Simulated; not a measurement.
# Hf_Si (+1) in a 54-atom cell of SiC (F-43m)

Wanted: the geometry of Hf_Si at charge +1 in SiC (F-43m), and the states that it brings. We take a cell of 54 host atoms with 1 Si taken out and 1 Hf put in.

Calculated with an electronic-structure code; plane-wave PAW DFT, r2SCAN; relaxation and single points of a defect supercell at fixed charge in a uniform background.

## Step 1: Set-up

The cell holds 54 atoms: 26 Si, 27 C and 1 Hf. Its edges and angles: a = 9.242 Å, b = 9.242 Å, c = 9.242 Å, α = 60.0°, β = 60.0°, γ = 60.0°. It derives from SiC (space group F-43m). Nearest the centre at fractional (0.333, 0.667, 0.667): Hf35 at 0.00 Å, C30 at 1.89 Å, C34 at 1.89 Å, C36 at 1.89 Å, C18 at 1.89 Å, Si25 at 3.08 Å, Si23 at 3.08 Å, Si13 at 3.08 Å. The cell carries charge +1.

Structure file:

```xyz
54
Lattice="0.0000 6.5349 6.5349 6.5349 0.0000 6.5349 6.5349 6.5349 0.0000" Properties=species:S:1:pos:R:3 pbc="T T T"
Si    0.0000    0.0000    0.0000
C     1.0891    1.0891    1.0891
Si    2.1783    2.1783    0.0000
C     3.2674    3.2674    1.0891
Si    4.3566    4.3566    0.0000
C     5.4457    5.4457    1.0891
Si    2.1783    0.0000    2.1783
C     3.2674    1.0891    3.2674
Si    4.3566    2.1783    2.1783
C     5.4457    3.2674    3.2674
Si    6.5349    4.3566    2.1783
C     7.6240    5.4457    3.2674
Si    4.3566    0.0000    4.3566
C     5.4457    1.0891    5.4457
Si    6.5349    2.1783    4.3566
C     7.6240    3.2674    5.4457
Si    8.7132    4.3566    4.3566
C     9.8023    5.4457    5.4457
Si    0.0000    2.1783    2.1783
C     1.0891    3.2674    3.2674
Si    2.1783    4.3566    2.1783
C     3.2674    5.4457    3.2674
Si    4.3566    6.5349    2.1783
C     5.4457    7.6240    3.2674
Si    2.1783    2.1783    4.3566
C     3.2674    3.2674    5.4457
Si    4.3566    4.3566    4.3566
C     5.4457    5.4457    5.4457
Si    6.5349    6.5349    4.3566
C     7.6240    7.6240    5.4457
Si    4.3566    2.1783    6.5349
C     5.4457    3.2674    7.6240
Si    6.5349    4.3566    6.5349
C     7.6240    5.4457    7.6240
Hf    8.7132    6.5349    6.5349
C     9.8023    7.6240    7.6240
Si    0.0000    4.3566    4.3566
C     1.0891    5.4457    5.4457
Si    2.1783    6.5349    4.3566
C     3.2674    7.6240    5.4457
Si    4.3566    8.7132    4.3566
C     5.4457    9.8023    5.4457
Si    2.1783    4.3566    6.5349
C     3.2674    5.4457    7.6240
Si    4.3566    6.5349    6.5349
C     5.4457    7.6240    7.6240
Si    6.5349    8.7132    6.5349
C     7.6240    9.8023    7.6240
Si    4.3566    4.3566    8.7132
C     5.4457    5.4457    9.8023
Si    6.5349    6.5349    8.7132
C     7.6240    7.6240    9.8023
Si    8.7132    8.7132    8.7132
C     9.8023    9.8023    9.8023
```

Screening for the image-charge correction: ε∞ = 7.06, ε0 = 10.43, computed on the host (DFPT, PBEsol, on the r2SCAN cell), and a cell off the functional's own equilibrium shifts the ionic part.

The cell's shortest repeat is 9.2 Å.

The run is spin-polarised, with the moment locked to 1 μB.

## Step 2: Relaxation, r2SCAN

Random displacements of about 0.05 Å break the site symmetry at the start, so that the relaxation can reach a distorted minimum if there is one. Forces are taken on a 2×2×2 shifted mesh. The cell holds 1 electron fewer than the neutral one, with a uniform background that keeps it neutral on the whole. The electron count is odd, so at least one spin is unpaired; this run locks the moment at 1 μB.

qp1_M1.relax/input.yaml

```yaml
crystal:
  lattice:
    - [0.0, 2.17829624, 2.17829624]
    - [2.17829624, 0.0, 2.17829624]
    - [2.17829624, 2.17829624, 0.0]
  atoms:
    - { symbol: Si, position: [0.0, 0.0, 0.0] }
    - { symbol: C, position: [0.25, 0.25, 0.25] }
  supercell: [3, 3, 3]
  defects: [{ substitution: { at: 34, symbol: Hf } }]
total_charge: 1
basis:
  ecutwfc: 500
  xc_grid: 2
hamiltonian:
  xc: r2scan
  pseudopotentials: { kind: paw, paw: { folder: soft_1 } }
kpoints:
  mp_grid: { grid: [2, 2, 2], shift: [0.5, 0.5, 0.5] }
magnetization:
  spin_polarized: true
  initial_magnetization: 1
  spin_locking: { lock_magnetization: hard }
scf:
  occupations: { method: fixed }
  max_iter: 80
output:
  forces: true
  charged_corrections: { epsilon: 7.06, static_epsilon: 10.43 }
relax:
  f_tol: 0.02
  max_steps: 80
  random_displacement: { amplitude: 0.05, seed: 7262 }
checkpoint:
  write: "../qp1_M1.relax.run"
  compress: false
  write_wavefunctions: true
  write_every: 100000
```

Command:

```
$ dft run input.yaml --threads 4 --pin off --max-ram 7536MiB --backend cpu --events-out ev --progress --plain --runs-dir out
```

Numbers of over 12 decimals in the logs are rounded to 6 here.

The program printed:

```text
[... repeated set-up lines and file paths are left out, and long positions are rounded to six places ...]
Warning: This run holds its total moment fixed (magnetization.spin_locking.lock_magnetization: hard) and mixes its density by anderson or broyden (scf.mixing.algorithm, typed or taken by auto). [...]
Engine: dft, aarch64-unknown-linux-gnu
Pseudopotentials: kind: paw
Pseudopotential: Si, paw, valence charge 4, recommended cutoff 500 eV (meta_gga), soft_1/Si.paw
Pseudopotential: C, paw, valence charge 4, recommended cutoff 500 eV (meta_gga), soft_1/C.paw
Pseudopotential: Hf, paw, valence charge 26, recommended cutoff 500 eV (meta_gga), soft_1/Hf.paw
Functional definition: r2SCAN
  parameter k0 = 0.174
  parameter k1 = 0.065
  parameter a1 = 4.9479
  exchange = r2scan_x(k0 = k0, k1 = k1, a1 = a1)
  correlation = r2scan_c
Crystal: 54 atoms, lattice volume = 558.142 Å³
Basis set: ecut = 500 eV, 14163 PW (Γ), exchange–correlation on 144×144×144 points (8 copies of the dense FFT grid, shifted against one another)
Bands: 173, of which v1, the nominal top of the filled ones, is band 119 counted from 1 (118 counted from 0)
Symmetry: 1 space group operations
k-points: 4 of 8 (time reversal used)
Non-local potential: Si, projectors of the file, l = 0: 2, l = 1: 2, l = 2: 1
Non-local potential: C, projectors of the file, l = 0: 2, l = 1: 2, l = 2: 1
Non-local potential: Hf, projectors of the file, l = 0: 3, l = 1: 2, l = 2: 2, l = 3: 3
PAW form: soft (Blöchl's): semilocal exchange-correlation on the pseudo side does not see the compensation charge
PAW frozen core: Si, regenerated for the run's functional (the file was generated under x = pbe(κ = 0.804, μ = 0.219515), c = pbe(β = 0.066725))
PAW frozen core: C, regenerated for the run's functional (the file was generated under x = pbe(κ = 0.804, μ = 0.219515), c = pbe(β = 0.066725))
PAW frozen core: Hf, regenerated for the run's functional (the file was generated under x = pbe(κ = 0.804, μ = 0.219515), c = pbe(β = 0.066725))
PAW one-centre angular grid: Si, 302 points (default); XC on 160 Gauss nodes
PAW one-centre angular grid: C, 302 points (default); XC on 219 of its mesh's 2255 points in the sphere
PAW one-centre angular grid: Hf, 974 points (default); XC on 224 Gauss nodes
Initial density: superposition of atomic densities (chi_scale 0.1, normalization cell, long waves kept (reshape's long-wave potential 0.31 eV rms))
Starting moments: Σ|m| = 1 μB on 54 of 54 sites
Initial wavefunctions: pseudopotential atomic-orbital guess
Functional: x = r2scan, c = r2scan; τ floored in thin density (d = 2e-4 eV/Å³)
SCF iter   1: F=—  HF=-39216.751063 eV  |F-HF|=—  |Δ(HF+E_count)|=         —  Δρ=7.60e-2 (↑7.60e-2 ↓7.49e-2)  dr2=2.01e2  dr2_τ=4.11e0  dr2_m=1.83e-2  M=1.000 μB ∫|m|=1.006 μB  β_m=1.20  ethr=3.10e-3  ⟨swp⟩=4.0  Hψ=4666  notcnv=0  defer=416
preconditioner: auto → Resta (q_TF=auto, 2.365 Å⁻¹)  ε∞=3.8  [insulator: Δε(μ)=0.009 eV  Ē_g=14.182 eV  n_scr=136 (ndim 8)  ℏωp=23.8 eV  f_vac=0.000  ε∞_Penn≈3.8]
spin=Collinear: Resta preconditioning applied to the charge; magnetization (m = ρ↑ − ρ↓) channel mixes plain (no charge-response kernel on spin).
SCF iter   2: F=—  HF=-39177.398789 eV  |F-HF|=—  |Δ(HF+E_count)|=    3.94e1  Δρ=4.54e-2 (↑4.54e-2 ↓4.50e-2)  dr2=6.73e1  dr2_τ=2.21e-1  dr2_m=1.19e-3  M=1.000 μB ∫|m|=1.141 μB  β_m=1.20  ethr=3.10e-3  ⟨swp⟩=3.9  Hψ=2509  notcnv=0  defer=415  κ⁻¹=1.0e0(r=1)
SCF iter   3: F=—  HF=-39163.111073 eV  |F-HF|=—  |Δ(HF+E_count)|=    1.43e1  Δρ=1.61e-2 (↑1.60e-2 ↓1.61e-2)  dr2=4.20e0  dr2_τ=4.94e-2  dr2_m=2.28e-3  M=1.000 μB ∫|m|=1.255 μB  β_m=1.20  ethr=3.10e-3  ⟨swp⟩=3.9  Hψ=3168  notcnv=0  defer=410  κ⁻¹=5.9e-2(r=2)
SCF iter   4: F=—  HF=-39163.535182 eV  |F-HF|=—  |Δ(HF+E_count)|=   4.24e-1  Δρ=1.12e-2 (↑1.11e-2 ↓1.12e-2)  dr2=1.68e0  dr2_τ=8.91e-3  dr2_m=1.50e-3  M=1.000 μB ∫|m|=1.192 μB  β_m=1.20  ethr=1.77e-3  ⟨swp⟩=2.6  Hψ=1823  notcnv=0  defer=419  κ⁻¹=3.0e-3(r=3)
SCF iter   5: F=—  HF=-39163.846589 eV  |F-HF|=—  |Δ(HF+E_count)|=   3.11e-1  Δρ=3.31e-3 (↑2.88e-3 ↓3.31e-3)  dr2=2.08e-1  dr2_τ=3.60e-3  dr2_m=8.03e-3  M=1.000 μB ∫|m|=1.119 μB  β_m=1.20  ethr=7.10e-4  ⟨swp⟩=2.2  Hψ=1973  notcnv=0  defer=417  κ⁻¹=1.3e-3(r=4)
SCF iter   6: F=—  HF=-39163.870452 eV  |F-HF|=—  |Δ(HF+E_count)|=   2.39e-2  Δρ=1.46e-3 (↑1.27e-3 ↓1.46e-3)  dr2=3.97e-2  dr2_τ=3.36e-4  dr2_m=4.07e-4  M=1.000 μB ∫|m|=1.127 μB  β_m=1.20  ethr=8.79e-5  ⟨swp⟩=2.2  Hψ=2303  notcnv=0  defer=420  κ⁻¹=2.3e-4(r=5)
SCF iter   7: F=—  HF=-39163.866636 eV  |F-HF|=—  |Δ(HF+E_count)|=   3.82e-3  Δρ=8.03e-4 (↑8.03e-4 ↓7.66e-4)  dr2=9.37e-3  dr2_τ=7.62e-5  dr2_m=6.09e-5  M=1.000 μB ∫|m|=1.142 μB  β_m=1.20  ethr=1.67e-5  ⟨swp⟩=2.6  Hψ=1720  notcnv=0  defer=420  κ⁻¹=4.9e-5(r=6)
SCF iter   8: F=—  HF=-39163.865557 eV  |F-HF|=—  |Δ(HF+E_count)|=   1.08e-3  Δρ=3.85e-4 (↑3.40e-4 ↓3.85e-4)  dr2=1.71e-3  dr2_τ=1.55e-5  dr2_m=2.77e-5  M=1.000 μB ∫|m|=1.147 μB  β_m=1.20  ethr=3.95e-6  ⟨swp⟩=2.0  Hψ=2058  notcnv=0  defer=420  κ⁻¹=9.9e-6(r=7)
SCF iter   9: F=—  HF=-39163.865894 eV  |F-HF|=—  |Δ(HF+E_count)|=   3.37e-4  Δρ=1.54e-4 (↑1.54e-4 ↓1.51e-4)  dr2=3.32e-4  dr2_τ=2.36e-6  dr2_m=2.04e-6  M=1.000 μB ∫|m|=1.144 μB  β_m=1.20  ethr=7.22e-7  ⟨swp⟩=2.0  Hψ=1947  notcnv=0  defer=420  κ⁻¹=1.7e-6(r=8)
SCF iter  10: F=—  HF=-39163.866106 eV  |F-HF|=—  |Δ(HF+E_count)|=   2.12e-4  Δρ=8.23e-5 (↑8.23e-5 ↓7.78e-5)  dr2=1.07e-4  dr2_τ=7.62e-7  dr2_m=2.72e-7  M=1.000 μB ∫|m|=1.144 μB  β_m=1.20  ethr=1.40e-7  ⟨swp⟩=2.5  Hψ=1945  notcnv=0  defer=420  κ⁻¹=5.7e-7(r=8)
SCF iter  11: F=—  HF=-39163.866156 eV  |F-HF|=—  |Δ(HF+E_count)|=   4.96e-5  Δρ=3.93e-5 (↑3.63e-5 ↓3.93e-5)  dr2=1.51e-5  dr2_τ=2.73e-7  dr2_m=1.42e-6  M=1.000 μB ∫|m|=1.144 μB  β_m=1.20  ethr=4.51e-8  ⟨swp⟩=2.0  Hψ=1945  notcnv=0  defer=420  κ⁻¹=3.1e-6(r=8)
SCF iter  12: F=—  HF=-39163.866159 eV  |F-HF|=—  |Δ(HF+E_count)|=   3.14e-6  Δρ=1.66e-5 (↑1.66e-5 ↓1.62e-5)  dr2=4.27e-6  dr2_τ=3.43e-8  dr2_m=2.59e-8  M=1.000 μB ∫|m|=1.144 μB  β_m=1.20  ethr=4.22e-9  ⟨swp⟩=4.0  Hψ=3926  notcnv=0  κ⁻¹=1.5e-6(r=8)
SCF iter  13: F=—  HF=-39163.866159 eV  |F-HF|=—  |Δ(HF+E_count)|=   1.94e-7  Δρ=6.71e-6 (↑5.47e-6 ↓6.71e-6)  dr2=5.46e-7  dr2_τ=1.07e-8  dr2_m=3.03e-8  M=1.000 μB ∫|m|=1.144 μB  β_m=1.20  ethr=1.80e-9  ⟨swp⟩=3.0  Hψ=3304  notcnv=0  κ⁻¹=4.7e-6(r=8)
SCF iter  14: F=-39163.866160 eV  HF=-39163.866160 eV  |F-HF|=1.42e-7  |Δ(HF+E_count)|=   2.01e-7  Δρ=2.49e-6 (↑2.27e-6 ↓2.49e-6)  dr2=1.02e-7  dr2_τ=9.68e-10  dr2_m=3.49e-9  M=1.000 μB ∫|m|=1.144 μB  ethr=2.31e-10  ⟨swp⟩=3.0  Hψ=2978  notcnv=0
SCF 1 converged in 14 iterations: F = -39163.866160 eV  dr2 = 1.02e-7
[...]
SCF iter   5: F=—  HF=-39168.418852 eV  |F-HF|=—  |Δ(HF+E_count)|=   2.62e-4  Δρ=2.15e-5 (↑2.14e-5 ↓2.15e-5)  dr2=5.47e-6  dr2_τ=5.53e-8  dr2_m=7.47e-8  M=1.000 μB ∫|m|=1.143 μB  β_m=1.20  ethr=1.41e-8  ⟨swp⟩=2.0  Hψ=1957  notcnv=0  defer=391  κ⁻¹=7.5e-4(r=4)
SCF iter   6: F=—  HF=-39168.418854 eV  |F-HF|=—  |Δ(HF+E_count)|=   1.47e-6  Δρ=8.81e-6 (↑8.81e-6 ↓8.60e-6)  dr2=1.09e-6  dr2_τ=9.08e-9  dr2_m=7.38e-9  M=1.000 μB ∫|m|=1.143 μB  β_m=1.20  ethr=2.31e-9  ⟨swp⟩=2.0  Hψ=1955  notcnv=0  defer=394  κ⁻¹=1.8e-4(r=5)
SCF iter   7: F=—  HF=-39168.418854 eV  |F-HF|=—  |Δ(HF+E_count)|=   8.89e-8  Δρ=3.30e-6 (↑3.19e-6 ↓3.30e-6)  dr2=1.33e-7  dr2_τ=1.82e-9  dr2_m=3.82e-9  M=1.000 μB ∫|m|=1.143 μB  β_m=1.20  ethr=4.59e-10  ⟨swp⟩=2.0  Hψ=1953  notcnv=0  defer=394  κ⁻¹=6.7e-5(r=6)
SCF iter   8: F=—  HF=-39168.418854 eV  |F-HF|=—  |Δ(HF+E_count)|=   4.75e-8  Δρ=2.18e-6 (↑2.10e-6 ↓2.18e-6)  dr2=5.73e-8  dr2_τ=5.29e-10  dr2_m=4.86e-10  M=1.000 μB ∫|m|=1.143 μB  β_m=1.20  ethr=4.22e-11  ⟨swp⟩=4.0  Hψ=3407  notcnv=0  κ⁻¹=9.2e-6(r=7)
SCF iter   9: F=—  HF=-39168.418854 eV  |F-HF|=—  |Δ(HF+E_count)|=   3.73e-8  Δρ=1.08e-6 (↑1.01e-6 ↓1.08e-6)  dr2=1.13e-8  dr2_τ=1.33e-10  dr2_m=3.04e-10  M=1.000 μB ∫|m|=1.143 μB  β_m=1.20  ethr=2.42e-11  ⟨swp⟩=4.0  Hψ=3391  notcnv=0  κ⁻¹=2.1e-6(r=8)
SCF iter  10: F=-39168.418854 eV  HF=-39168.418854 eV  |F-HF|=1.27e-9  |Δ(HF+E_count)|=   9.21e-9  Δρ=5.64e-7 (↑5.64e-7 ↓5.61e-7)  dr2=3.67e-9  dr2_τ=3.39e-11  dr2_m=3.75e-11  M=1.000 μB ∫|m|=1.143 μB  ethr=4.77e-12  ⟨swp⟩=3.0  Hψ=2965  notcnv=0
SCF 6 converged in 10 iterations: F = -39168.418854 eV  dr2 = 3.67e-9
relax step   6: F+E_penalty+E_count = -39168.41885409 eV  Δ(F+E_penalty+E_count) = -9.395e-4 eV  max|allowed force component| = 1.393e-2 eV/Å  Δτ_max = 0.0072 Å  (10 SCF iters, accepted)
NSCF: frozen V_eff on 4 k-points
the band table was solved once a step of the walk had ended and its energy, with any forces and stress, was formed, with the checks that follow a solve (7779 applications of the Hamiltonian). They found nothing against the state; [...]
iter 1 solved again at ethr=1.55e-12 eV; its pass at ethr=3.10e-3 eV (dr2=3.67e-9 eV) is discarded
SCF iter   1: F=—  HF=-39168.418854 eV  |F-HF|=—  |Δ(HF+E_count)|=         —  Δρ=5.63e-7 (↑5.63e-7 ↓5.60e-7)  dr2=3.66e-9  dr2_τ=3.38e-11  dr2_m=3.74e-11  M=1.000 μB ∫|m|=1.143 μB  β_m=1.20  ethr=1.55e-12  ⟨swp⟩=2.1  Hψ=4621  notcnv=0
SCF iter   2: F=-39168.418854 eV  HF=-39168.418854 eV  |F-HF|=9.75e-10  |Δ(HF+E_count)|=  8.59e-10  Δρ=4.06e-7 (↑4.01e-7 ↓4.06e-7)  dr2=1.82e-9  dr2_τ=1.43e-11  dr2_m=1.57e-12  M=1.000 μB ∫|m|=1.143 μB  ethr=1.54e-12  ⟨swp⟩=2.0  Hψ=2364  notcnv=0
SCF 7 converged in 2 iterations: F = -39168.418854 eV  dr2 = 1.82e-9
NSCF: frozen V_eff on 4 k-points
the band table was solved once a step of the walk had ended and its energy, with any forces and stress, was formed, with the checks that follow a solve (5065 applications of the Hamiltonian). They found nothing against the state; [...]
SCF converged after 2 iterations
Stability not checked: this state was not tested for a lower state beside it, because the mixer in use, unlike msr1, does not test its closes by its own steps (another_mixer; see scf.mixing.algorithm and scf.lower_state_search)
Magnetization: 1.0000 μB (119.0000 up, 118.0000 down)
Absolute magnetization: 1.1452 μB (∫|ρ↑−ρ↓|, with the PAW one-centre terms)
Spin contamination: 0.0018 ħ² per cell (⟨S²⟩ above its minimum at these occupations)
Per-site moments (μB) at R_I (Å): [(0.000144686, 0.777415), (0.017242, 0.777415), (0.000327698, 0.777633), [... 51 left out ...]
Free energy (F): -39168.418854 eV
Harris-Foulkes:  -39168.418854 eV  (|F-HF|=9.75e-10)
Internal energy: -39168.418854 eV  (E = F + TS)
E sigma→0 (E₀):  -39168.418854 eV
Fermi energy:    9.714972 (↑ 9.657993, ↓ 9.714972) eV
--- Per-component energies (eV) ---
  E_band       = 556.878612
  E_kinetic    = 3980.848119
  E_local      = -12419.103962  (includes V_loc(G=0)·N_el)
  E_nonlocal   = 1224.222068
  E_hartree    = 5668.335433
  E_xc         = -2933.162275
  E_vxc        = -3403.536098  (∫ρ·V_xc dr)
  E_paw        = -23943.059111  (= ΣΔE_a)
  E_vpaw       = -321.723062  (= ΣTr[D̂ρ^β])
  E_aug_tail   = 0.000464  (compensation charges beyond the density's cutoff)
  E_vtau       = 159.499747  (kinetic-family band-sum trace: ∫τ·v_τ [+ j·A + Jᵃ·Aᵃ] dr)
  E_ewald      = -10744.164990
  E_core_change = -2.334601  (= ΣΔE_core)
  E_smearing   = -0.000000  (= −TS)
  E_closure    = 0.000000  (closes the sum)
  E_deformation_potential = 18.650415  (in the stress; not in F)
  Σ components = -39168.418854   (vs F -39168.418854, Δ=0.00e0)
--- Forces (eV/Å), atoms counted from 1 ---
  atom   1  Si     0.00045077    -0.00447053     0.00384604
  atom   2  C      0.00282433     0.00404112     0.00064673
  [... 2 atoms left out ...]
  atom   5  Si    -0.00097804    -0.00052544     0.01346801
  [... 7 atoms left out ...]
  atom  13  Si    -0.00291185     0.00569505     0.00497147
  [... 4 atoms left out ...]
  atom  18  C      0.00687814     0.00506531    -0.00272775
  [... 4 atoms left out ...]
  atom  23  Si    -0.00267684    -0.01207252     0.00926382
  [... 6 atoms left out ...]
  atom  30  C      0.00526090     0.00109564     0.00125453
  atom  31  Si    -0.00009189     0.00589996    -0.00760488
  [... 2 atoms left out ...]
  atom  34  C      0.00360733     0.00515402     0.00248363
  atom  35  Hf    -0.00140636    -0.00181477     0.00333183
  atom  36  C     -0.00740949    -0.00494535    -0.00731919
  [... 16 atoms left out ...]
  atom  53  Si    -0.01398286    -0.00184733     0.00347579
  [... 1 atom left out ...]
  max |Σ_I F_I| component: 2.57e-3 eV/Å
--- Charged-cell corrections in eV (Makov–Payne, q = +1.000 e, ε = 10.430) ---
  F (periodic)     = -39168.418854  (uncorrected; the corrections below are reported, never added to it)
  E_corr1          = +0.242156  (monopole, q²α_M/2εL)
  F Makov-Payne    = -39168.176698  (F + E_corr1; no measured alignment; for a localised charge, not one spread in a band: unchecked)
  no potential alignment in this run, which stands beside a crystal: run the host's input off dft write-host-input, and read the two finished runs by dft place-levels (neither reads a slab, a wire or a sheet, whose cell leaves a vacuum)
--- Band table (eV; the first three rows and the last of 8) ---
  k-point 0 ↑: bands = ["-52.4256", "-20.6848", "-20.6806", "-20.6504", [... 165 left out ...] "18.4732", "18.6316", "18.6339", "18.7789"]
  k-point 1 ↑: bands = ["-52.4256", "-20.6848", "-20.6806", "-20.6504", [... 165 left out ...] "18.4868", "18.5038", "18.5512", "18.6252"]
  [... further k-points left out ...]
--- Relaxed structure (6 steps of the walk, 5 accepted, 0 SCFs on fresh bases) ---
  F+E_penalty+E_count = -39168.41885409 eV   max|allowed force component| = 1.393e-2 eV/Å
  atoms:
    - { symbol: Si, position: [-0.000252, 0.000114, 0.000648] }
    - { symbol: C, position: [0.083292, 0.083400, 0.083576] }
    [... 2 atoms left out ...]
    - { symbol: Si, position: [-0.003215, 0.003835, 0.667192] }
    [... 7 atoms left out ...]
    - { symbol: Si, position: [-0.003110, 0.666688, 0.004282] }
    [... 4 atoms left out ...]
    - { symbol: C, position: [0.056052, 0.759433, 0.759882] }
    [... 4 atoms left out ...]
    - { symbol: Si, position: [0.333245, 0.001391, 0.667289] }
    [... 6 atoms left out ...]
    - { symbol: C, position: [0.426297, 0.388312, 0.760415] }
    - { symbol: Si, position: [0.333197, 0.666795, 0.001793] }
    [... 2 atoms left out ...]
    - { symbol: C, position: [0.426785, 0.760454, 0.387424] }
    - { symbol: Hf, position: [0.331866, 0.664333, 0.663700] }
    - { symbol: C, position: [0.422639, 0.756088, 0.756347] }
    [... 16 atoms left out ...]
    - { symbol: Si, position: [0.667880, 0.666873, 0.667324] }
    [... 1 atom left out ...]
```

It took 7.7 min on 4 threads of Arm Neoverse V1, shared host; peak memory 3.5 GiB.

The steps of the relaxation:

| step | energy less that of the first step (eV) | largest force component (eV/Å) |
| --- | --- | --- |
| 1 | 0.0000 | 6.4661 |
| 2 | -4.0561 | 1.5647 |
| 3 | -4.5453 | 0.1298 |
| 4 | -4.5440 | 0.1392 |
| 5 | -4.5518 | 0.0495 |
| 6 | -4.5527 | 0.0139 |

Relaxation step 4 was tried and not accepted.

The atoms that moved most (Å, from the sites as typed, ahead of the random displacement):

| atom | dx | dy | dz | length |
| --- | --- | --- | --- | --- |
| C34 | -0.124 | -0.125 | 0.136 | 0.222 |
| C30 | -0.118 | 0.131 | -0.121 | 0.214 |
| C18 | 0.125 | -0.114 | -0.115 | 0.205 |
| C36 | 0.080 | 0.080 | 0.080 | 0.139 |
| Hf35 | -0.035 | -0.029 | -0.024 | 0.052 |
| Si33 | -0.026 | -0.028 | 0.006 | 0.039 |
| Si21 | 0.009 | -0.022 | 0.030 | 0.038 |
| Si29 | -0.024 | 0.007 | -0.028 | 0.038 |

The largest force component ends at 0.0139 eV/Å, within the tolerance of 0.02 eV/Å. The energy fell by 4.55 eV, counted from the randomly displaced start.

Neighbours of Hf35 at the end:

| atom | distance (Å) |
| --- | --- |
| C36 | 2.076 |
| C18 | 2.082 |
| C30 | 2.084 |
| C34 | 2.085 |
| Si33 | 3.074 |
| Si29 | 3.076 |
| Si17 | 3.079 |
| Si51 | 3.109 |
| Si47 | 3.111 |
| Si21 | 3.114 |
| Si5 | 3.118 |
| Si25 | 3.120 |
| Si13 | 3.122 |
| Si53 | 3.134 |
| Si23 | 3.138 |
| Si31 | 3.142 |

[end of part 1 of 2]

[Logs are printed without paths, hosts, clocks, repeated set-up lines and the standing remarks that a program may print on its own settings, such as how far it seeks lower states.]

[Hosts, paths, dates, database ids (printed as entryN), source tags and the programs' standing remarks are cut or masked in the printed files.]

[A defect's name tells the site on which it was built; relaxed atoms can leave that site.]

[For some hosts the program warned that the k-mesh of the response run may be too coarse for force constants and the static dielectric constant; such warnings are not shown here.]
